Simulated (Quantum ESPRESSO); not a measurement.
# Band extrema and thermoelectric coefficients of BeS, part 3 of 5

Aim: where do the bands of BeS have their extrema, how heavy are electrons and holes, and what Seebeck coefficient follows?

Quantum ESPRESSO 7.5; DFT LDA, scalar-relativistic, plane waves, PseudoDojo norm-conserving pseudopotentials.

So far, gap on the ground-state mesh (eV): step 2 (a first look on a coarse mesh) 2.90; step 3 (relaxing the structure) 2.83. The relaxed cell has a = 4.796 Å (conventional setting).

The database entry behind the starting cell differs from later determinations by our own check (0.1 to 0.3 % short, probably kX units), so it need not match the best structure at ambient conditions.

## (4) Ground state

The self-consistent density of the unstrained cell, on which its band runs build.

File scf.in:

```
&control
   calculation = 'scf'
   prefix = 'x'
   outdir = './tmp'
   pseudo_dir = './pseudo'
   tprnfor = .true.
   tstress = .true.
/
&system
   ibrav = 0
   nat = 2
   ntyp = 2
   ecutwfc = 88.0
   occupations = 'fixed'
   nbnd = 7
/
&electrons
   conv_thr = 1.0d-12
   mixing_beta = 0.7
   electron_maxstep = 100
/
ATOMIC_SPECIES
 Be      9.0122  Be.upf
 S      32.0600  S.upf
CELL_PARAMETERS angstrom
     0.000000000    2.397874952    2.397874952
     2.397874952    0.000000000    2.397874952
     2.397874952    2.397874952    0.000000000
ATOMIC_POSITIONS crystal
 Be     0.000000000   0.000000000   0.000000000
 S      0.250000000   0.250000000   0.250000000
K_POINTS automatic
 8 8 8 0 0 0
```

The run is started by

```
OMP_NUM_THREADS=1 mpirun -n 4 pw.x -nk 4 -in scf.in > scf.out
```

Log:

```text
[banner, memory and clock lines left out]
Program PWSCF v.7.5

     Message from routine setup:
     using ibrav=0 with symmetry is DISCOURAGED, use correct ibrav instead

     G-vector sticks info

     bravais-lattice index     =            0
     lattice parameter (alat)  =       6.4083  a.u.
     unit-cell volume          =     186.0828 (a.u.)^3
     number of atoms/cell      =            2
     number of atomic types    =            2
     number of electrons       =        10.00
     number of Kohn-Sham states=            7
     kinetic-energy cutoff     =      88.0000  Ry
     charge density cutoff     =     352.0000  Ry
     scf convergence threshold =      1.0E-12
     mixing beta               =       0.7000
     number of iterations used =            8  plain     mixing
     Exchange-correlation= SLA  PW   NOGX NOGC
                           (   1   4   0   0   0   0   0)

     celldm(1)=   6.408264  celldm(2)=   0.000000  celldm(3)=   0.000000
     celldm(4)=   0.000000  celldm(5)=   0.000000  celldm(6)=   0.000000

     crystal axes: (cart. coord. in units of alat)
               a(1) = (   0.000000   0.707107   0.707107 )
               a(2) = (   0.707107   0.000000   0.707107 )
               a(3) = (   0.707107   0.707107   0.000000 )

     reciprocal axes: (cart. coord. in units 2 pi/alat)
               b(1) = ( -0.707107  0.707107  0.707107 )
               b(2) = (  0.707107 -0.707107  0.707107 )
               b(3) = (  0.707107  0.707107 -0.707107 )

     PseudoPot. # 1 for Be read from file:
     ./pseudo/Be.upf
     Pseudo is Norm-conserving, Zval =  4.0
     Using radial grid of 1358 points,  4 beta functions with:
                l(1) =   0
                l(2) =   0
                l(3) =   1
                l(4) =   1

     PseudoPot. # 2 for S  read from file:
     ./pseudo/S.upf
     Pseudo is Norm-conserving + core correction, Zval =  6.0
     Using radial grid of 1132 points,  6 beta functions with:
                l(1) =   0
                l(2) =   0
                l(3) =   1
                l(4) =   1
                l(5) =   2
                l(6) =   2

     atomic species   valence    mass     pseudopotential
     Be                4.00     9.01220     Be( 1.00)
     S                 6.00    32.06000     S ( 1.00)

     24 Sym. Ops. (no inversion) found

   Cartesian axes

     site n.     atom                  positions (alat units)
         1        Be     tau(   1) = (   0.0000000   0.0000000   0.0000000  )
         2        S      tau(   2) = (   0.3535534   0.3535534   0.3535534  )

     number of k points=    29
                       cart. coord. in units 2pi/alat
        k(    1) = (   0.0000000   0.0000000   0.0000000), wk =   0.0039062
        k(    2) = (   0.0883883   0.0883883  -0.0883883), wk =   0.0312500
        k(    3) = (   0.1767767   0.1767767  -0.1767767), wk =   0.0312500
        k(    4) = (   0.2651650   0.2651650  -0.2651650), wk =   0.0312500
        k(    5) = (  -0.3535534  -0.3535534   0.3535534), wk =   0.0156250
        k(    6) = (   0.1767767   0.0000000   0.0000000), wk =   0.0234375
        k(    7) = (   0.2651650   0.0883883  -0.0883883), wk =   0.0937500
        k(    8) = (   0.3535534   0.1767767  -0.1767767), wk =   0.0937500
        k(    9) = (  -0.2651650  -0.4419417   0.4419417), wk =   0.0937500
        k(   10) = (  -0.1767767  -0.3535534   0.3535534), wk =   0.0937500
        k(   11) = (  -0.0883883  -0.2651650   0.2651650), wk =   0.0937500
        k(   12) = (   0.0000000  -0.1767767   0.1767767), wk =   0.0468750
        k(   13) = (   0.3535534   0.0000000   0.0000000), wk =   0.0234375
        k(   14) = (   0.4419417   0.0883883  -0.0883883), wk =   0.0937500
        k(   15) = (  -0.1767767  -0.5303301   0.5303301), wk =   0.0937500
        k(   16) = (  -0.0883883  -0.4419417   0.4419417), wk =   0.0937500
[...]
k(   22) = (   0.3535534   0.1767767   0.0000000), wk =   0.0937500
        k(   23) = (  -0.2651650  -0.4419417   0.6187184), wk =   0.1875000
        k(   24) = (  -0.1767767  -0.3535534   0.5303301), wk =   0.0937500
        k(   25) = (  -0.1767767  -0.5303301   0.7071068), wk =   0.0937500
        k(   26) = (  -0.0883883  -0.4419417   0.6187184), wk =   0.1875000
        k(   27) = (   0.0000000  -0.3535534   0.5303301), wk =   0.0937500
        k(   28) = (  -0.7071068   0.1767767  -0.0000000), wk =   0.0468750
        k(   29) = (  -0.7071068   0.3535534   0.0000000), wk =   0.0234375

     Dense  grid:    20827 G-vectors     FFT dimensions: (  40,  40,  40)

     Initial potential from superposition of free atoms

     starting charge       9.9998, renormalised to      10.0000
     Starting wfcs are    6 randomized atomic wfcs +    1 random wfcs

     per-process dynamical memory:    19.4 Mb

     Self-consistent Calculation

     iteration #  1     ecut=    88.00 Ry     beta= 0.70
     Davidson diagonalization with overlap
     ethr =  1.00E-02,  avg # of iterations =  5.7

     Threshold (ethr) on eigenvalues was too large:
     Diagonalizing with lowered threshold

     Davidson diagonalization with overlap
     ethr =  4.63E-04,  avg # of iterations =  2.9

     total energy              =     -49.93807549 Ry
     estimated scf accuracy    <       0.04814208 Ry

     iteration #  2     ecut=    88.00 Ry     beta= 0.70
     Davidson diagonalization with overlap
     ethr =  4.81E-04,  avg # of iterations =  1.9

     total energy              =     -49.94207507 Ry
     estimated scf accuracy    <       0.00211516 Ry

     iteration #  3     ecut=    88.00 Ry     beta= 0.70
     Davidson diagonalization with overlap
     ethr =  2.12E-05,  avg # of iterations =  4.3

     total energy              =     -49.94243912 Ry
     estimated scf accuracy    <       0.00015108 Ry

     iteration #  4     ecut=    88.00 Ry     beta= 0.70
     Davidson diagonalization with overlap
     ethr =  1.51E-06,  avg # of iterations =  5.0

     total energy              =     -49.94246204 Ry
     estimated scf accuracy    <       0.00000351 Ry

     iteration #  5     ecut=    88.00 Ry     beta= 0.70
     Davidson diagonalization with overlap
     ethr =  3.51E-08,  avg # of iterations =  2.9

     total energy              =     -49.94246271 Ry
     estimated scf accuracy    <       0.00000017 Ry

     iteration #  6     ecut=    88.00 Ry     beta= 0.70
     Davidson diagonalization with overlap
     ethr =  1.65E-09,  avg # of iterations =  2.4

     total energy              =     -49.94246277 Ry
     estimated scf accuracy    <       0.00000002 Ry

     iteration #  7     ecut=    88.00 Ry     beta= 0.70
     Davidson diagonalization with overlap
     ethr =  2.41E-10,  avg # of iterations =  2.0

     total energy              =     -49.94246277 Ry
     estimated scf accuracy    <          2.1E-10 Ry

     iteration #  8     ecut=    88.00 Ry     beta= 0.70
     Davidson diagonalization with overlap
     ethr =  2.11E-12,  avg # of iterations =  4.6

     total energy              =     -49.94246277 Ry
     estimated scf accuracy    <          4.2E-11 Ry

     iteration #  9     ecut=    88.00 Ry     beta= 0.70
     Davidson diagonalization with overlap
     ethr =  4.20E-13,  avg # of iterations =  1.9

     total energy              =     -49.94246277 Ry
     estimated scf accuracy    <          4.0E-12 Ry

     iteration # 10     ecut=    88.00 Ry     beta= 0.70
     Davidson diagonalization with overlap
     ethr =  1.00E-13,  avg # of iterations =  2.0

     End of self-consistent calculation

          k = 0.0000 0.0000 0.0000 (  2637 PWs)   bands (ev):

   -91.5171  -8.1386   5.7563   5.7563   5.7563  11.2678  11.2679

          k = 0.0884 0.0884-0.0884 (  2634 PWs)   bands (ev):

   -91.5171  -7.9525   4.4976   5.5424   5.5424  11.2576  11.6404

          k = 0.1768 0.1768-0.1768 (  2596 PWs)   bands (ev):

   -91.5170  -7.4370   2.3054   5.1214   5.1214  11.2526  12.1974

          k = 0.2652 0.2652-0.2652 (  2590 PWs)   bands (ev):

   -91.5170  -6.7730   0.4633   4.7859   4.7859  11.2348  12.2465

          k =-0.3536-0.3536 0.3536 (  2608 PWs)   bands (ev):

   -91.5170  -6.4204  -0.3008   4.6642   4.6642  11.2232  12.1610

          k = 0.1768 0.0000 0.0000 (  2633 PWs)   bands (ev):

   -91.5171  -7.8906   4.7655   5.1233   5.1233  10.7956  12.2663

          k = 0.2652 0.0884-0.0884 (  2604 PWs)   bands (ev):

   -91.5170  -7.4838   3.0041   4.6249   4.8562  10.9009  12.6054

          k = 0.3536 0.1768-0.1768 (  2576 PWs)   bands (ev):

   -91.5170  -6.8551   1.1053   4.3288   4.3741  11.1583  12.6612

          k =-0.2652-0.4419 0.4419 (  2582 PWs)   bands (ev):

   -91.5170  -6.3544  -0.0283   3.9396   4.3308  11.2841  12.5412

          k =-0.1768-0.3536 0.3536 (  2595 PWs)   bands (ev):

   -91.5170  -6.4749   0.2225   3.7471   4.6180  11.5700  12.5325

          k =-0.0884-0.2652 0.2652 (  2604 PWs)   bands (ev):

   -91.5170  -7.0775   1.6770   3.8944   5.0893  11.8251  12.4304

          k = 0.0000-0.1768 0.1768 (  2605 PWs)   bands (ev):

   -91.5171  -7.6554   3.4666   4.5243   5.5140  11.6450  11.8396

          k = 0.3536 0.0000 0.0000 (  2610 PWs)   bands (ev):

   -91.5170  -7.2042   2.9430   4.0417   4.0417  10.0092  12.2431

          k = 0.4419 0.0884-0.0884 (  2590 PWs)   bands (ev):

   -91.5170  -6.6832   1.6898   3.4668   3.6886  10.0286  12.0255

          k =-0.1768-0.5303 0.5303 (  2587 PWs)   bands (ev):

   -91.5170  -6.1727   0.6438   2.7022   3.6787  10.2951  13.4202

          k =-0.0884-0.4419 0.4419 (  2588 PWs)   bands (ev):

   -91.5170  -6.0932   0.5109   2.2196   4.0095  10.7462  14.4653

          k = 0.0000-0.3536 0.3536 (  2582 PWs)   bands (ev):

[...]
k = 0.5303-0.0000 0.0000 (  2594 PWs)   bands (ev):

[...]
k =-0.0884-0.6187 0.6187 (  2591 PWs)   bands (ev):

[...]
k = 0.0000-0.5303 0.5303 (  2586 PWs)   bands (ev):

[...]
k =-0.7071 0.0000 0.0000 (  2586 PWs)   bands (ev):

[...]
k = 0.3536 0.1768 0.0000 (  2601 PWs)   bands (ev):

   -91.5170  -7.0141   2.0796   3.4866   4.5702  11.1262  12.9384

          k =-0.2652-0.4419 0.6187 (  2598 PWs)   bands (ev):

   -91.5170  -6.4268   0.8494   2.9424   4.0664  11.5978  12.4685

          k =-0.1768-0.3536 0.5303 (  2600 PWs)   bands (ev):

   -91.5170  -6.1267   0.2555   2.8534   3.8030  11.6567  12.2896

          k =-0.1768-0.5303 0.7071 (  2596 PWs)   bands (ev):

   -91.5170  -6.2170   1.1404   2.7213   3.1935  10.2956  11.9031

          k =-0.0884-0.4419 0.6187 (  2592 PWs)   bands (ev):

   -91.5170  -5.8992   0.9019   1.9292   2.9964  10.9373  13.2253

          k = 0.0000-0.3536 0.5303 (  2597 PWs)   bands (ev):

   -91.5170  -6.0032   0.9555   1.7790   3.4140  11.5463  13.2364

          k =-0.7071 0.1768-0.0000 (  2590 PWs)   bands (ev):

   -91.5170  -5.8122   0.7998   2.4607   2.5387   9.8879  11.5792

          k =-0.7071 0.3536 0.0000 (  2580 PWs)   bands (ev):

   -91.5170  -5.7795   1.3880   1.6482   2.1856  12.0847  14.7204

     highest occupied, lowest unoccupied level (ev):     5.7563    8.5869

!    total energy              =     -49.94246277 Ry
     estimated scf accuracy    <          1.2E-13 Ry

     The total energy is the sum of the following terms:
     one-electron contribution =     -15.75384954 Ry
     hartree contribution      =       7.43164415 Ry
     xc contribution           =     -11.06565846 Ry
     ewald contribution        =     -30.55459891 Ry

     convergence has been achieved in  10 iterations

     Forces acting on atoms (cartesian axes, Ry/au):

     atom    1 type  1   force =    -0.00000000    0.00000000    0.00000000
     atom    2 type  2   force =     0.00000000   -0.00000000   -0.00000000

     Total force =     0.000000     Total SCF correction =     0.000000

     Computing stress (Cartesian axis) and pressure

          total   stress  (Ry/bohr**3)                   (kbar)     P=       -0.08
  -0.00000057  -0.00000000  -0.00000000           -0.08       -0.00       -0.00
  -0.00000000  -0.00000057  -0.00000000           -0.00       -0.08       -0.00
  -0.00000000  -0.00000000  -0.00000057           -0.00       -0.00       -0.08

     XML data file, charge density, pseudopotentials, collected wavefunctions
```

Elapsed: 3.7 s, on 4 MPI ranks of Arm Neoverse V2, shared host; peak memory 0.08 GiB.

At this level the gap is 2.83 eV on the k-mesh of the self-consistent run, which can miss the band edges.

## (5) Band mesh and path

Transport needs the bands over the whole zone. They are solved at fixed density on 22×22×22 points, with empty bands.

File nscf.in:

```
&control
  verbosity = 'high'
   calculation = 'nscf'
   prefix = 'x'
   outdir = './tmp'
   pseudo_dir = './pseudo'
/
&system
  nbnd = 13
   ibrav = 0
   nat = 2
   ntyp = 2
   ecutwfc = 88.0
   occupations = 'fixed'
/
&electrons
  diago_full_acc = .true.
  diago_thr_init = 1.0d-9
   conv_thr = 1.0d-12
   mixing_beta = 0.7
   electron_maxstep = 100
/
ATOMIC_SPECIES
 Be      9.0122  Be.upf
 S      32.0600  S.upf
CELL_PARAMETERS angstrom
     0.000000000    2.397874952    2.397874952
     2.397874952    0.000000000    2.397874952
     2.397874952    2.397874952    0.000000000
ATOMIC_POSITIONS crystal
 Be     0.000000000   0.000000000   0.000000000
 S      0.250000000   0.250000000   0.250000000
K_POINTS automatic
 22 22 22 0 0 0
```

The run is started by

```
OMP_NUM_THREADS=1 mpirun -n 4 pw.x -nk 4 -in nscf.in > nscf.out
```

Log:

```text
[banner, memory and clock lines left out]
Program PWSCF v.7.5

     Atomic positions and unit cell read from directory:
     ./tmp/x.save/

     Message from routine setup:
     using ibrav=0 with symmetry is DISCOURAGED, use correct ibrav instead

     G-vector sticks info

     bravais-lattice index     =            0
     lattice parameter (alat)  =       6.4083  a.u.
     unit-cell volume          =     186.0828 (a.u.)^3
     number of atoms/cell      =            2
     number of atomic types    =            2
     number of electrons       =        10.00
     number of Kohn-Sham states=           13
     kinetic-energy cutoff     =      88.0000  Ry
     charge density cutoff     =     352.0000  Ry
     Exchange-correlation= SLA  PW   NOGX NOGC
                           (   1   4   0   0   0   0   0)

     celldm(1)=   6.408264  celldm(2)=   0.000000  celldm(3)=   0.000000
     celldm(4)=   0.000000  celldm(5)=   0.000000  celldm(6)=   0.000000

     crystal axes: (cart. coord. in units of alat)
               a(1) = (   0.000000   0.707107   0.707107 )
               a(2) = (   0.707107   0.000000   0.707107 )
               a(3) = (   0.707107   0.707107   0.000000 )

     reciprocal axes: (cart. coord. in units 2 pi/alat)
               b(1) = ( -0.707107  0.707107  0.707107 )
               b(2) = (  0.707107 -0.707107  0.707107 )
               b(3) = (  0.707107  0.707107 -0.707107 )

     PseudoPot. # 1 for Be read from file:
     ./pseudo/Be.upf
     Pseudo is Norm-conserving, Zval =  4.0
     Using radial grid of 1358 points,  4 beta functions with:
                l(1) =   0
                l(2) =   0
                l(3) =   1
                l(4) =   1

     PseudoPot. # 2 for S  read from file:
     ./pseudo/S.upf
     Pseudo is Norm-conserving + core correction, Zval =  6.0
     Using radial grid of 1132 points,  6 beta functions with:
                l(1) =   0
                l(2) =   0
                l(3) =   1
                l(4) =   1
                l(5) =   2
                l(6) =   2

     atomic species   valence    mass     pseudopotential
     Be                4.00     9.01220     Be( 1.00)
     S                 6.00    32.06000     S ( 1.00)

     24 Sym. Ops. (no inversion) found

   Cartesian axes

     site n.     atom                  positions (alat units)
         1        Be     tau(   1) = (   0.0000000   0.0000000   0.0000000  )
         2        S      tau(   2) = (   0.3535534   0.3535534   0.3535534  )

   Crystallographic axes

     site n.     atom                  positions (cryst. coord.)
         1        Be     tau(   1) = (  0.0000000  0.0000000  0.0000000  )
         2        S      tau(   2) = (  0.2500000  0.2500000  0.2500000  )

     number of k points=   328
                       cart. coord. in units 2pi/alat
        k(    1) = (   0.0000000   0.0000000   0.0000000), wk =   0.0001878
        k(    2) = (   0.0321412   0.0321412  -0.0321412), wk =   0.0015026
        k(    3) = (   0.0642824   0.0642824  -0.0642824), wk =   0.0015026
        k(    4) = (   0.0964237   0.0964237  -0.0964237), wk =   0.0015026
        k(    5) = (   0.1285649   0.1285649  -0.1285649), wk =   0.0015026
        k(    6) = (   0.1607061   0.1607061  -0.1607061), wk =   0.0015026
        [...]

                       cryst. coord.
        k(    1) = (   0.0000000   0.0000000   0.0000000), wk =   0.0001878
        k(    2) = (   0.0000000   0.0000000   0.0454545), wk =   0.0015026
        k(    3) = (   0.0000000   0.0000000   0.0909091), wk =   0.0015026
        k(    4) = (  -0.0000000  -0.0000000   0.1363636), wk =   0.0015026
        k(    5) = (   0.0000000   0.0000000   0.1818182), wk =   0.0015026
        k(    6) = (  -0.0000000  -0.0000000   0.2272727), wk =   0.0015026
        [...]

     Dense  grid:    20827 G-vectors     FFT dimensions: (  40,  40,  40)

     Dynamical RAM for                 wfc:       0.51 MB

     Dynamical RAM for     wfc (w. buffer):       0.51 MB

     Dynamical RAM for           str. fact:       0.64 MB

     Dynamical RAM for           local pot:       0.00 MB

     Dynamical RAM for          nlocal pot:       1.03 MB

     Dynamical RAM for                qrad:       3.01 MB

     Dynamical RAM for          rho,v,vnew:       2.42 MB

     Dynamical RAM for           G-vectors:       1.35 MB

     Dynamical RAM for          h,s,v(r/c):       0.03 MB

     Dynamical RAM for          <psi|beta>:       0.01 MB

     Dynamical RAM for                 psi:       1.03 MB

     Dynamical RAM for                hpsi:       1.03 MB

     Dynamical RAM for      wfcinit/wfcrot:       1.03 MB

     The potential is recalculated from file :
     ./tmp/x.save/charge-density

     Starting wfcs are    6 randomized atomic wfcs +    7 random wfcs

     Band Structure Calculation
     Davidson diagonalization with overlap

     Computing kpt #:     1  of    82 on this pool

     Computing kpt #:     2  of    82 on this pool

     Computing kpt #:     3  of    82 on this pool

     Computing kpt #:     4  of    82 on this pool

     Computing kpt #:     5  of    82 on this pool

     Computing kpt #:     6  of    82 on this pool

     Computing kpt #:     7  of    82 on this pool

     Computing kpt #:     8  of    82 on this pool

     Computing kpt #:     9  of    82 on this pool

     Computing kpt #:    10  of    82 on this pool

     Computing kpt #:    11  of    82 on this pool

     Computing kpt #:    12  of    82 on this pool

     Computing kpt #:    13  of    82 on this pool

     Computing kpt #:    14  of    82 on this pool

     Computing kpt #:    15  of    82 on this pool

     Computing kpt #:    16  of    82 on this pool

[...]
Computing kpt #:    75  of    82 on this pool

     Computing kpt #:    76  of    82 on this pool

     Computing kpt #:    77  of    82 on this pool

     Computing kpt #:    78  of    82 on this pool

     Computing kpt #:    79  of    82 on this pool

     Computing kpt #:    80  of    82 on this pool

     Computing kpt #:    81  of    82 on this pool

     Computing kpt #:    82  of    82 on this pool

     ethr =  1.00E-09,  avg # of iterations = 34.7

     End of band structure calculation

          k = 0.0000 0.0000 0.0000 (  2637 PWs)   bands (ev):

   -91.5171  -8.1386   5.7563   5.7563   5.7563  11.2678  11.2678  11.2678
    11.7022  18.4379  18.4379  20.6820  22.2366

          k = 0.0321 0.0321-0.0321 (  2649 PWs)   bands (ev):

   -91.5171  -8.1136   5.5546   5.7249   5.7249  11.2626  11.3237  11.3237
    11.9128  18.3000  18.3000  20.6404  22.2563

          k = 0.0643 0.0643-0.0643 (  2643 PWs)   bands (ev):

   -91.5171  -8.0394   5.0250   5.6367   5.6367  11.2585  11.4789  11.4789
    12.4547  17.9860  17.9860  20.5169  22.3415

          k = 0.0964 0.0964-0.0964 (  2622 PWs)   bands (ev):

   -91.5171  -7.9179   4.3073   5.5072   5.5072  11.2575  11.6990  11.6990
    13.1775  17.6619  17.6619  20.3321  22.5292

     [... levels at further points cut ...]
          k =-0.7071 0.3214-0.0000 (  2590 PWs)   bands (ev):

   -91.5170  -5.7808   1.3159   1.7288   2.1988  11.9114  13.4224  14.3300
    14.9446  20.0038  20.3014  22.7354  24.3928

     highest occupied, lowest unoccupied level (ev):     5.7563    8.5869

     XML data file, pseudopotentials, collected wavefunctions
```

Wall time 32 s (4 MPI ranks); peak memory 0.08 GiB; 2.1 min of CPU time.

Numbers from this step:

- gap on the band mesh: 2.830 eV

(Continued in part 4 of 5.)

[Launcher and loader lines and one remark on files are left out of these logs.]

[Logs are printed without paths, hosts, clocks, repeated set-up lines and the standing remarks that a program may print on its own settings, such as how far it seeks lower states.]

[Hosts, paths, dates, database ids (printed as entryN), source tags and the programs' standing remarks are cut or masked in the printed files.]
